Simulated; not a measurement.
**HfN (Fm-3m): phonons and vibrational spectra**

How does HfN (Fm-3m) vibrate, and is this structure a minimum?

Method: DFT PBEsol, scalar-relativistic, plane waves, PAW.

The database entry behind the starting cell differs from later determinations by our own check (about 0.3 % short), so it need not match the best structure at ambient conditions.

### 1. Set-up

The structure is cubic, space group Fm-3m (No. 225). Conventional cell: a = 4.512 Å, b = 4.512 Å, c = 4.512 Å, α = 90.00°, β = 90.00°, γ = 90.00°. Nearest to Hf lie 6 N at 2.26 Å. N has 6 Hf at 2.26 Å nearest. Farther neighbours and most contacts between anions are not listed.

### 2. Relaxation

The cell and atoms are relaxed, since residual forces and stress would shift the frequencies.

The input, input.yaml:

```yaml
crystal:
  lattice:
    - [0.0, 2.256, 2.256]
    - [2.256, 0.0, 2.256]
    - [2.256, 2.256, 0.0]
  atoms:
    - { symbol: Hf, position: [0.0, 0.0, 0.0] }
    - { symbol: "N", position: [0.5, 0.5, 0.5] }
kpoints:
  mp_grid: { grid: [20, 20, 20] }
hamiltonian:
  xc: pbesol
scf:
  occupations: { method: gaussian, width: 0.1 }
output:
  forces: true
  stress: true
  eigenvalues: true
relax:
  adjacent_minimum: "off"
  f_tol: 0.005
  max_steps: 80
  cell: { stress_tol: 0.05 }
```

On the command line:

```
$ dft run input.yaml --threads 4 --pin off --max-ram 7168MiB --backend cpu --events-out ev --progress --plain --runs-dir out
```

Numbers of over 12 decimals in the logs are rounded to 6 here.

What it wrote:

```text
Engine: dft, aarch64-unknown-linux-gnu
Pseudopotentials: kind: paw
Pseudopotential: Hf, paw, valence charge 26, recommended cutoff 420 eV (normal), Hf.paw
Pseudopotential: N, paw, valence charge 5, recommended cutoff 420 eV (normal), N.paw
Functional definition: PBEsol
  exchange = pbesol_x
  correlation = pbesol_c
Crystal: 2 atoms, lattice volume = 22.964 Å³
Basis set: ecut = 420 eV, 459 PW (Γ), exchange–correlation on 48×48×48 points (8 copies of the dense FFT grid, shifted against one another)
Bands: 20, of which v1, the nominal top of the filled ones, is band 16 counted from 1 (15 counted from 0)
Symmetry: 48 space group operations
Space group: Fm-3m (ITA 225), of the structure as read, at distance tolerance 2.8e-5 Å
k-points: 256 of 8000
Non-local potential: Hf, projectors of the file, l = 0: 3, l = 1: 2, l = 2: 2, l = 3: 3
Non-local potential: N, projectors of the file, l = 0: 2, l = 1: 2, l = 2: 1
PAW form: soft (Blöchl's): semilocal exchange-correlation on the pseudo side does not see the compensation charge
PAW frozen core: Hf, regenerated for the run's functional, and the local potential with it (the file was generated under x = pbe(κ = 0.804, μ = 0.219515), c = pbe(β = 0.066725))
PAW frozen core: N, regenerated for the run's functional, and the local potential with it (the file was generated under x = pbe(κ = 0.804, μ = 0.219515), c = pbe(β = 0.066725))
PAW one-centre angular grid: Hf, 590 points (default); XC on 64 Gauss nodes
PAW one-centre angular grid: N, 110 points (default); XC on 64 Gauss nodes
Initial density: superposition of atomic densities (neutral atoms: chi_scale 0, normalization atom), corrected by the library's trained network
Initial wavefunctions: pseudopotential atomic-orbital guess
Functional: x = pbesol(κ = 0.804, μ = 0.123457), c = pbesol(β = 0.046)
SCF iter   1: F=—  HF=-15980.252453 eV  |F-HF|=—  |Δ(HF+E_count)|=         —  Δρ=8.58e-3  dr2=1.49e-2  ethr=1.77e-3  ⟨swp⟩=4.9  Hψ=21414  notcnv=0
preconditioner: auto → Kerker (q_TF=auto, 2.868 Å⁻¹)  [metal: Δε(μ)=0.006 eV  Ē_g=18.978 eV  σ=0.100 eV  W_gap=0.03  n_scr=14 (ndim 8)  ℏωp=41.7 eV  f_vac=0.000  D(μ)=0.71/eV (n_scr^D=0)]
SCF iter   2: F=—  HF=-15980.248432 eV  |F-HF|=—  |Δ(HF+E_count)|=   4.02e-3  Δρ=2.36e-3  dr2=9.38e-4  ethr=4.82e-5  ⟨swp⟩=1.7  Hψ=7618  notcnv=0
SCF iter   3: F=—  HF=-15980.248224 eV  |F-HF|=—  |Δ(HF+E_count)|=   2.08e-4  Δρ=8.74e-4  dr2=1.15e-4  ethr=3.03e-6  ⟨swp⟩=2.0  Hψ=5893  notcnv=0
SCF iter   4: F=—  HF=-15980.248212 eV  |F-HF|=—  |Δ(HF+E_count)|=   1.18e-5  Δρ=3.21e-4  dr2=1.54e-5  ethr=3.71e-7  ⟨swp⟩=2.0  Hψ=9019  notcnv=0
SCF iter   5: F=—  HF=-15980.248185 eV  |F-HF|=—  |Δ(HF+E_count)|=   2.75e-5  Δρ=9.13e-5  dr2=1.27e-6  ethr=4.96e-8  ⟨swp⟩=2.3  Hψ=9088  notcnv=0
SCF iter   6: F=—  HF=-15980.248186 eV  |F-HF|=—  |Δ(HF+E_count)|=   1.50e-6  Δρ=1.90e-5  dr2=5.66e-8  ethr=3.23e-10  ⟨swp⟩=5.0  Hψ=25866  notcnv=0
SCF iter   7: F=-15980.248186 eV  HF=-15980.248186 eV  |F-HF|=1.22e-8  |Δ(HF+E_count)|=   1.02e-7  Δρ=4.86e-6  dr2=4.02e-9  ethr=1.83e-10  ⟨swp⟩=4.9  Hψ=19144  notcnv=0
SCF 1 converged in 7 iterations: F = -15980.248186 eV  dr2 = 4.02e-9
  greatest PAW one-centre occupation: 0.998 electrons in one spin orbital (limit 2), on the Hf atom at site 0 (counted from 0), in its partial waves of l = 3
relax step   1: F+E_penalty+E_count = -15980.24818589 eV  Δ(F+E_penalty+E_count) = +0.000e0 eV  max|allowed force component| = 9.269e-30 eV/Å  Δτ_max = 0.0000 Å  P = -1.951 GPa  Ω = 22.964 Å³  (7 SCF iters, dr2 threshold 1.00e-7 eV, accepted)
Crystal: 2 atoms, lattice volume = 22.724 Å³
Initial density: handed on by an earlier stage of this run
Initial wavefunctions: those handed on with the density
iter 1 solved again at ethr=1.53e-6 eV; its pass at ethr=3.10e-3 eV (dr2=4.74e-4 eV) is discarded
SCF iter   1: F=—  HF=-15980.249771 eV  |F-HF|=—  |Δ(HF+E_count)|=         —  Δρ=1.43e-3  dr2=4.54e-4  ethr=1.53e-6  ⟨swp⟩=2.2  Hψ=25000  notcnv=0
preconditioner: auto → Kerker (q_TF=auto, 2.873 Å⁻¹)  [metal: Δε(μ)=0.010 eV  Ē_g=19.055 eV  σ=0.100 eV  W_gap=0.06  n_scr=14 (ndim 8)  ℏωp=41.9 eV  f_vac=0.000  D(μ)=0.71/eV (n_scr^D=0)]
SCF iter   2: F=—  HF=-15980.249672 eV  |F-HF|=—  |Δ(HF+E_count)|=   9.84e-5  Δρ=3.32e-4  dr2=2.39e-5  ethr=1.47e-6  ⟨swp⟩=2.0  Hψ=6864  notcnv=0
SCF iter   3: F=—  HF=-15980.249664 eV  |F-HF|=—  |Δ(HF+E_count)|=   7.90e-6  Δρ=1.67e-4  dr2=5.54e-6  ethr=7.70e-8  ⟨swp⟩=2.0  Hψ=8413  notcnv=0
SCF iter   4: F=—  HF=-15980.249665 eV  |F-HF|=—  |Δ(HF+E_count)|=   2.95e-7  Δρ=1.05e-4  dr2=2.58e-6  ethr=1.79e-8  ⟨swp⟩=2.0  Hψ=8192  notcnv=0
SCF iter   5: F=-15980.249663 eV  HF=-15980.249663 eV  |F-HF|=4.58e-8  |Δ(HF+E_count)|=   1.24e-6  Δρ=1.82e-5  dr2=7.60e-8  ethr=6.45e-10  ⟨swp⟩=3.4  Hψ=22925  notcnv=0
SCF 2 converged in 5 iterations: F = -15980.249663 eV  dr2 = 7.60e-8
relax step   2: F+E_penalty+E_count = -15980.24966347 eV  Δ(F+E_penalty+E_count) = -1.478e-3 eV  max|allowed force component| = 3.024e-30 eV/Å  Δτ_max = 0.0000 Å  P = +1.049 GPa  Ω = 22.724 Å³  energy of the carried Pulay correction = +7.837e-4 eV  (5 SCF iters, dr2 threshold 2.00e-7 eV, accepted)
Crystal: 2 atoms, lattice volume = 22.807 Å³
iter 1 solved again at ethr=1.89e-7 eV; its pass at ethr=3.10e-3 eV (dr2=5.87e-5 eV) is discarded
SCF iter   1: F=—  HF=-15980.249673 eV  |F-HF|=—  |Δ(HF+E_count)|=         —  Δρ=5.01e-4  dr2=5.61e-5  ethr=1.89e-7  ⟨swp⟩=2.0  Hψ=24622  notcnv=0
preconditioner: auto → Kerker (q_TF=auto, 2.871 Å⁻¹)  [metal: Δε(μ)=0.004 eV  Ē_g=19.045 eV  σ=0.100 eV  W_gap=0.02  n_scr=14 (ndim 8)  ℏωp=41.9 eV  f_vac=0.000  D(μ)=0.71/eV (n_scr^D=0)]
SCF iter   2: F=—  HF=-15980.249660 eV  |F-HF|=—  |Δ(HF+E_count)|=   1.38e-5  Δρ=1.09e-4  dr2=2.54e-6  ethr=1.81e-7  ⟨swp⟩=2.0  Hψ=6848  notcnv=0
SCF iter   3: F=—  HF=-15980.249660 eV  |F-HF|=—  |Δ(HF+E_count)|=   3.32e-7  Δρ=5.49e-5  dr2=5.95e-7  ethr=6.45e-10  ⟨swp⟩=6.1  Hψ=25786  notcnv=0
SCF iter   4: F=—  HF=-15980.249660 eV  |F-HF|=—  |Δ(HF+E_count)|=   1.63e-7  Δρ=3.80e-5  dr2=3.24e-7  ethr=6.45e-10  ⟨swp⟩=5.5  Hψ=22494  notcnv=0
SCF iter   5: F=-15980.249660 eV  HF=-15980.249660 eV  |F-HF|=7.87e-9  |Δ(HF+E_count)|=   1.53e-7  Δρ=6.44e-6  dr2=1.06e-8  ethr=6.45e-10  ⟨swp⟩=4.7  Hψ=18703  notcnv=0
SCF 3 converged in 5 iterations: F = -15980.249660 eV  dr2 = 1.06e-8
relax step   3: F+E_penalty+E_count = -15980.24965989 eV  Δ(F+E_penalty+E_count) = +3.583e-6 eV  max|allowed force component| = 4.667e-30 eV/Å  Δτ_max = 0.0000 Å  P = -0.010 GPa  Ω = 22.807 Å³  energy of the carried Pulay correction = +5.105e-4 eV  (5 SCF iters, dr2 threshold 2.00e-7 eV, accepted)
Initial wavefunctions: pseudopotential atomic-orbital guess (no wavefunctions were taken with the density)
iter 1 solved again at ethr=8.65e-9 eV; its pass at ethr=3.10e-3 eV (dr2=2.68e-6 eV) is discarded
SCF iter   1: F=—  HF=-15980.249192 eV  |F-HF|=—  |Δ(HF+E_count)|=         —  Δρ=3.67e-5  dr2=6.06e-8  ethr=8.65e-9  ⟨swp⟩=3.7  Hψ=37821  notcnv=0
preconditioner: auto → Kerker (q_TF=auto, 2.871 Å⁻¹)  [metal: Δε(μ)=0.006 eV  Ē_g=19.043 eV  σ=0.100 eV  W_gap=0.03  n_scr=14 (ndim 8)  ℏωp=41.9 eV  f_vac=0.000  D(μ)=0.71/eV (n_scr^D=0)]
SCF iter   2: F=—  HF=-15980.249190 eV  |F-HF|=—  |Δ(HF+E_count)|=   1.74e-6  Δρ=1.95e-5  dr2=2.27e-8  ethr=1.95e-10  ⟨swp⟩=2.0  Hψ=8381  notcnv=0
SCF iter   3: F=—  HF=-15980.249190 eV  |F-HF|=—  |Δ(HF+E_count)|=   8.91e-9  Δρ=1.01e-5  dr2=4.86e-9  ethr=7.31e-11  ⟨swp⟩=2.0  Hψ=8909  notcnv=0
SCF iter   4: F=—  HF=-15980.249190 eV  |F-HF|=—  |Δ(HF+E_count)|=   4.98e-9  Δρ=1.56e-6  dr2=2.77e-10  ethr=1.57e-11  ⟨swp⟩=2.0  Hψ=9111  notcnv=0
SCF iter   5: F=—  HF=-15980.249190 eV  |F-HF|=—  |Δ(HF+E_count)|=  1.82e-12  Δρ=8.26e-7  dr2=7.37e-11  ethr=1.00e-12  ⟨swp⟩=2.0  Hψ=9108  notcnv=0
SCF iter   6: F=-15980.249190 eV  HF=-15980.249190 eV  |F-HF|=0.00e0  |Δ(HF+E_count)|=  2.91e-11  Δρ=1.30e-7  dr2=2.16e-12  ethr=1.00e-12  ⟨swp⟩=5.9  Hψ=23915  notcnv=0
SCF 4 converged in 6 iterations: F = -15980.249190 eV  dr2 = 2.16e-12
relax step   4: F+E_penalty+E_count = -15980.24919024 eV  Δ(F+E_penalty+E_count) = +4.696e-4 eV  max|allowed force component| = 6.442e-30 eV/Å  Δτ_max = 0.0000 Å  P = -0.038 GPa  Ω = 22.807 Å³  stress off target by 3.75e-2 GPa  SCF on the basis re-selected at this cell (its energy is not comparable with the rows above)  (6 SCF iters)
basis re-selected at this cell: Δ(F+E_penalty+E_count) = +4.696e-4 eV, ΔP = -0.027 GPa vs the last step (what re-selecting the basis moved, of the pressure what is left beyond the Pulay correction that the steps carried, after the strain that the cell walked since its last selection, with what the two solves' SCF thresholds leave and, on support functions, any second-order correction that the steps lacked; it is no m [...]
SCF converged after 6 iterations
Free energy (F): -15980.249190 eV
Harris-Foulkes:  -15980.249190 eV  (|F-HF|=0.00e0)
Internal energy: -15980.245642 eV  (E = F + TS)
E sigma→0 (E₀):  -15980.247416 eV
Entropy (-TS):   -0.003549 eV (-1.774 meV/atom)
Fermi energy:    24.000854 eV
--- Per-component energies (eV) ---
  E_band       = 186.844017
  E_kinetic    = 557.404447
  E_local      = -4694.061163  (includes V_loc(G=0)·N_el)
  E_nonlocal   = -1192.587319
  E_hartree    = 2229.900913
  E_xc         = -359.056051
  E_vxc        = -344.583208  (∫ρ·V_xc dr)
  E_paw        = -6929.699205  (= ΣΔE_a)
  E_vpaw       = 1400.869310  (= ΣTr[D̂ρ^β])
  E_aug_tail   = 0.000093  (compensation charges beyond the density's cutoff)
  E_ewald      = -5593.426548
  E_core_change = 1.279190  (= ΣΔE_core)
  E_smearing   = -0.003549  (= −TS)
  E_closure    = -0.000000  (closes the sum)
  Σ components = -15980.249190   (vs F -15980.249190, Δ=0.00e0)
--- Forces (eV/Å), atoms counted from 1 ---
  atom   1  Hf    -0.00000000     0.00000000     0.00000000
  atom   2  N      0.00000000    -0.00000000    -0.00000000
  max |Σ_I F_I| component: 9.20e-30 eV/Å
--- Stress (GPa, compression-positive) ---
       -0.037532      -0.000000      -0.000000
       -0.000000      -0.037532      -0.000000
       -0.000000      -0.000000      -0.037532
  P = ⅓ Tr σ = -0.0375 GPa (-0.375 kbar)
--- Band table (eV; the first three rows and the last of 256) ---
  k-point 0: bands = [... 12 lower, 21.0561, 21.0561, 21.0561, 23.5667, 23.5667, 23.5667, 25.8418, 25.9158]
  k-point 1: bands = [... 12 lower, 20.7774, 20.8900, 20.8900, 23.6556, 23.6588, 23.6588, 26.0318, 26.1215]
  k-point 2: bands = [... 12 lower, 20.1084, 20.4775, 20.4775, 23.8235, 23.9049, 23.9049, 26.5425, 26.6775]
  k-point 255: bands = [... 12 lower, 17.7920, 18.4704, 18.4704, 25.1115, 25.1115, 29.5909, 29.6118, 30.1931]
--- Relaxed structure (3 steps of the walk, 3 accepted, 1 SCFs on fresh bases) ---
  F+E_penalty+E_count = -15980.24919024 eV   max|allowed force component| = 6.442e-30 eV/Å   (the final SCF, on the basis selected at the relaxed cell)
  cell:  # Å, volume = 22.8075 Å³
    - [0, 2.250863, 2.250863]
    - [2.250863, 0, 2.250863]
    - [2.250863, 2.250863, 0]
  atoms:
    - { symbol: Hf, position: [0, 0, 0] }
    - { symbol: N, position: [0.5, 0.5, 0.5] }
```

It took 13 s on 4 threads of Arm Neoverse N1, shared host; peak memory 0.42 GiB; 50 s of CPU time.

This run has no spin polarisation although its electron count is odd.

Relaxation path:

```tsv
step	energy less that of the first step (eV)	largest force component (eV/Å)	pressure (GPa)	volume (Å³)
1	0.0000	0.0000	-1.95	22.96
2	-0.0015	0.0000	1.05	22.72
3	-0.0015	0.0000	-0.01	22.81
4*	-0.0010	0.0000	-0.04	22.81
```

Relaxation steps marked * repeat the geometry before them on a plane-wave basis chosen anew for their cell, so energy and pressure can jump there.

The run keeps the 48 symmetry operations that it works with, so distortions that break them were not tested.

```tsv
conventional cell, symmetrised	before	after	change
a (Å)	4.512	4.502	-0.2 %
b (Å)	4.512	4.502	-0.2 %
c (Å)	4.512	4.502	-0.2 %
volume (Å³/atom)	11.48	11.40	-0.7 %
```

Final coordinates:

```
Hf N
1.0
     0.00000    2.25086    2.25086
     2.25086    0.00000    2.25086
     2.25086    2.25086    0.00000
Hf N
1 1
Cartesian
  0.0000 0.0000 0.0000
  2.2509 2.2509 2.2509
```

This step gave:

| Quantity | Value |
| --- | --- |
| pressure | -0.03753 GPa |
| volume per atom | 11.40 Å³ |
| gap on the k-mesh | 0 eV |

In this step the volume went from 11.48 to 11.40 Å³/atom.

### 3. Tight relaxation

Phonons need a cell at rest on their own settings, so the relaxation is repeated with tight tolerances on forces and stress, using the mesh and the filling of the phonon run that follows.

input.yaml, the sections that differ from step 2:

```yaml
crystal:
  lattice:
    - [0.0, 2.2508631935, 2.2508631935]
    - [2.2508631935, 0.0, 2.2508631935]
    - [2.2508631935, 2.2508631935, 0.0]
  atoms:
    - { symbol: Hf, position: [0.0, 0.0, 0.0] }
    - { symbol: "N", position: [0.5, 0.5, 0.5] }
scf:
  occupations: { method: methfessel_paxton, width: 0.2 }
relax:
  adjacent_minimum: "off"
  f_tol: 0.001
  max_steps: 60
  cell: { stress_tol: 0.01 }
# kpoints, hamiltonian, output: as in step 2
```

What it wrote:

```text
[...]
Crystal: 2 atoms, lattice volume = 22.807 Å³
Basis set: ecut = 420 eV, 459 PW (Γ), exchange–correlation on 48×48×48 points (8 copies of the dense FFT grid, shifted against one another)
Bands: 20, of which v1, the nominal top of the filled ones, is band 16 counted from 1 (15 counted from 0)
Symmetry: 48 space group operations
[...]
k-points: 256 of 8000
[...]
k-point 255: bands = [... 12 lower, 17.7955, 18.4744, 18.4744, 25.1159, 25.1159, 29.5964, 29.6176, 30.1989]
--- Relaxed structure (3 steps of the walk, 3 accepted, 1 SCFs on fresh bases) ---
[...]
cell:  # Å, volume = 22.8035 Å³
    - [0, 2.250734, 2.250734]
    - [2.250734, 0, 2.250734]
    - [2.250734, 2.250734, 0]
  atoms:
    - { symbol: Hf, position: [0, 0, 0] }
    - { symbol: N, position: [0.5, 0.5, 0.5] }
[key lines of the parts left out:]
SCF converged after 6 iterations
Free energy (F): -15980.247749 eV
Fermi energy:    23.999245 eV
P = ⅓ Tr σ = -0.0009 GPa (-0.009 kbar)
```

Run time: 13 s. Hardware: 4 threads; peak memory 0.42 GiB; 46 s of CPU time.

Little changed from the start: no atom moved by 0.005 Å and no cell edge by 0.1 %.

This step gave:

| Item | Value |
| --- | --- |
| pressure | -8.62e-4 GPa |

The forces vanish by symmetry and the pressure is -0.001 GPa, within the tolerances set. The cell now holds 11.40 Å³/atom.

### 4. Modes at Γ

The zone centre is the only wavevector solved here; it holds the modes that light can see, as far as symmetry allows. No field response is asked, since the mesh shows no gap.

input.yaml, the sections that differ from step 3:

```yaml
crystal:
  lattice:
    - [0.0, 2.2507335673, 2.2507335673]
    - [2.2507335673, 0.0, 2.2507335673]
    - [2.2507335673, 2.2507335673, 0.0]
  atoms:
    - { symbol: Hf, position: [0.0, 0.0, 0.0] }
    - { symbol: "N", position: [0.5, 0.5, 0.5] }
output:
  eigenvalues: true
phonons:
  method: dfpt
# kpoints, hamiltonian, scf: as in step 3
# relax: removed
```

What it wrote:

```text
[...]
Crystal: 2 atoms, lattice volume = 22.804 Å³
Basis set: ecut = 420 eV, 459 PW (Γ), exchange–correlation on 48×48×48 points (8 copies of the dense FFT grid, shifted against one another)
Bands: 20, of which v1, the nominal top of the filled ones, is band 16 counted from 1 (15 counted from 0)
Symmetry: 48 space group operations
k-points: 641 of 8000 (irreducible under 8 space group operations, time reversal used)
[...]
SCF iter   1: F=—  HF=-15980.252122 eV  |F-HF|=—  |Δ(HF+E_count)|=         —  Δρ=8.72e-3  dr2=1.53e-2  ethr=1.77e-3  ⟨swp⟩=4.7  Hψ=50946  notcnv=0
[...]
SCF iter   9: F=-15980.247749 eV  HF=-15980.247749 eV  |F-HF|=1.82e-12  |Δ(HF+E_count)|=  5.82e-10  S|Δr|=    0.00e0  Δρ=2.39e-7  dr2=6.31e-12  ethr=1.00e-12  ⟨swp⟩=5.3  Hψ=76293  notcnv=0
SCF 1 converged in 9 iterations: F = -15980.247749 eV  dr2 = 6.31e-12
[...]
DFPT response loops at Γ: preconditioner auto → Kerker (q_TF=auto, 2.872 Å⁻¹) (partly filled bands, converged f_vac=0.000); β = 1.00, the filter's whole step (`scf.mixing.beta` (0.50) is not read by the response loops under this deck's `scf.mixing.preconditioner`; to damp them name `kerker` or `kerker_dos`, under which they read `scf.mixing.beta`, and type it under 1.00, their step now; both keys bind the ground state too); Broyden in place of MSR1
SCF converged after 9 iterations
[...]
Free energy (F): -15980.247749 eV
[...]
Internal energy: -15980.247104 eV  (E = F + TS)
E sigma→0 (E₀):  -15980.247588 eV
Entropy (-TS):   -0.000645 eV (-0.322 meV/atom)
Fermi energy:    23.999246 eV
[...]
--- Band table (eV; the first three rows and the last of 641) ---
  k-point 0: bands = [... 12 lower, 21.0602, 21.0602, 21.0602, 23.5707, 23.5707, 23.5707, 25.8477, 25.9204]
  k-point 1: bands = [... 12 lower, 20.7815, 20.8940, 20.8940, 23.6597, 23.6629, 23.6629, 26.0376, 26.1261]
  k-point 2: bands = [... 12 lower, 20.1124, 20.4815, 20.4815, 23.8277, 23.9090, 23.9090, 26.5484, 26.6823]
  k-point 640: bands = [... 12 lower, 17.7955, 18.4744, 18.4744, 25.1159, 25.1159, 29.5964, 29.6177, 30.1989]
--- Phonons (Γ-DFPT): 2 representative perturbations + reference, on 641 of 8000 k-points (Σ response iterations 6) ---
  k mesh reduced under 8 symmetry operations, with k and −k counted as one. Each operation leaves every solved perturbation unchanged. A smaller set is not used because it would not reduce the number of displacements times k-points to solve
  ASR residual: 5.372e-5 → 0.000e0 eV/Å²; symmetrization residual: 2.140e-6 eV/Å²
  ASR residual per site (eV/Å²): 5.37e-5 3.40e-5
  Γ frequencies (cm⁻¹): 0.00 0.00 0.00 503.09 503.09 503.09
  non-analytic LO–TO correction: not included (Born effective charges unavailable; polar crystals: no LO–TO splitting at Γ)
```

Wall time 42 s (4 threads); peak memory 1.2 GiB.

The column dr2 measures how far the density is from self-consistency, as an energy; F and HF (Harris–Foulkes) agree once it is small.

This step gave:

```yaml
sum_rule_residual_before_enforcement: 5.37e-5 eV/Å²
point_group: m-3m
highest_optical_mode_at_the_zone_centre_no_lo_to_term: 503.1 cm⁻¹
lowest_optical_zone_centre_mode: 503.1 cm⁻¹
```

Patterns of degenerate modes are one choice out of their space. The modes at Γ (shares of kinetic energy by element, %):

```tsv
mode	frequency (cm⁻¹)	symmetry	Hf %	N %
1	0.0	acoustic	93	7
2	0.0	acoustic	93	7
3	0.0	acoustic	93	7
4	503.1	T1u	7	93
5	503.1	T1u	7	93
6	503.1	T1u	7	93
```

Displacements in mode 6 (503.1 cm⁻¹), the largest set to 1:
```
Hf1  0.00  0.00 -0.08
N2   0.00  0.04  1.00
```

Before it was imposed, the acoustic sum rule was missed by 5.4e-5 eV/Å². Small misses are needed for a sound result but don't prove that mesh and cutoff are converged. The lowest optical mode is real, 503 cm⁻¹.

### 5. Summary of results

```yaml
space_group_after_relaxation_within_0p01_a: Fm-3m
volume_per_atom: 11.4 Å³
electronic_character: no gap on this mesh
highest_optical_mode_at_the_zone_centre_no_lo_to_term: 503 cm⁻¹
lowest_optical_zone_centre_mode: 503 cm⁻¹
imaginary_modes_at_gamma_the_only_wavevector_solved: none
```

What this shows: The structure is stable against zone-centre distortions, since no mode there is imaginary; other wavevectors were not solved, so zone-boundary instabilities are untested. The optical modes at Γ form one degenerate level at 503 cm⁻¹. No dispersion was computed. The highest mode in this list at Γ, 503.1 cm⁻¹, is mostly motion of N (93 % of the kinetic energy). With no gap, or one that is small against the smearing, the frequencies hang on the k mesh and the smearing, most of all near Kohn anomalies. The phonon runs are without spin polarisation, although the cell has an odd electron count. Spin-orbit coupling is left out, which can matter for the heavy elements here. These are harmonic frequencies at zero temperature: anharmonic shifts, linewidths and thermal expansion are left out.

[Logs are printed without paths, hosts, clocks, repeated set-up lines and the standing remarks that a program may print on its own settings, such as how far it seeks lower states.]

[Hosts, paths, dates, database ids (printed as entryN), source tags and the programs' standing remarks are cut or masked in the printed files.]
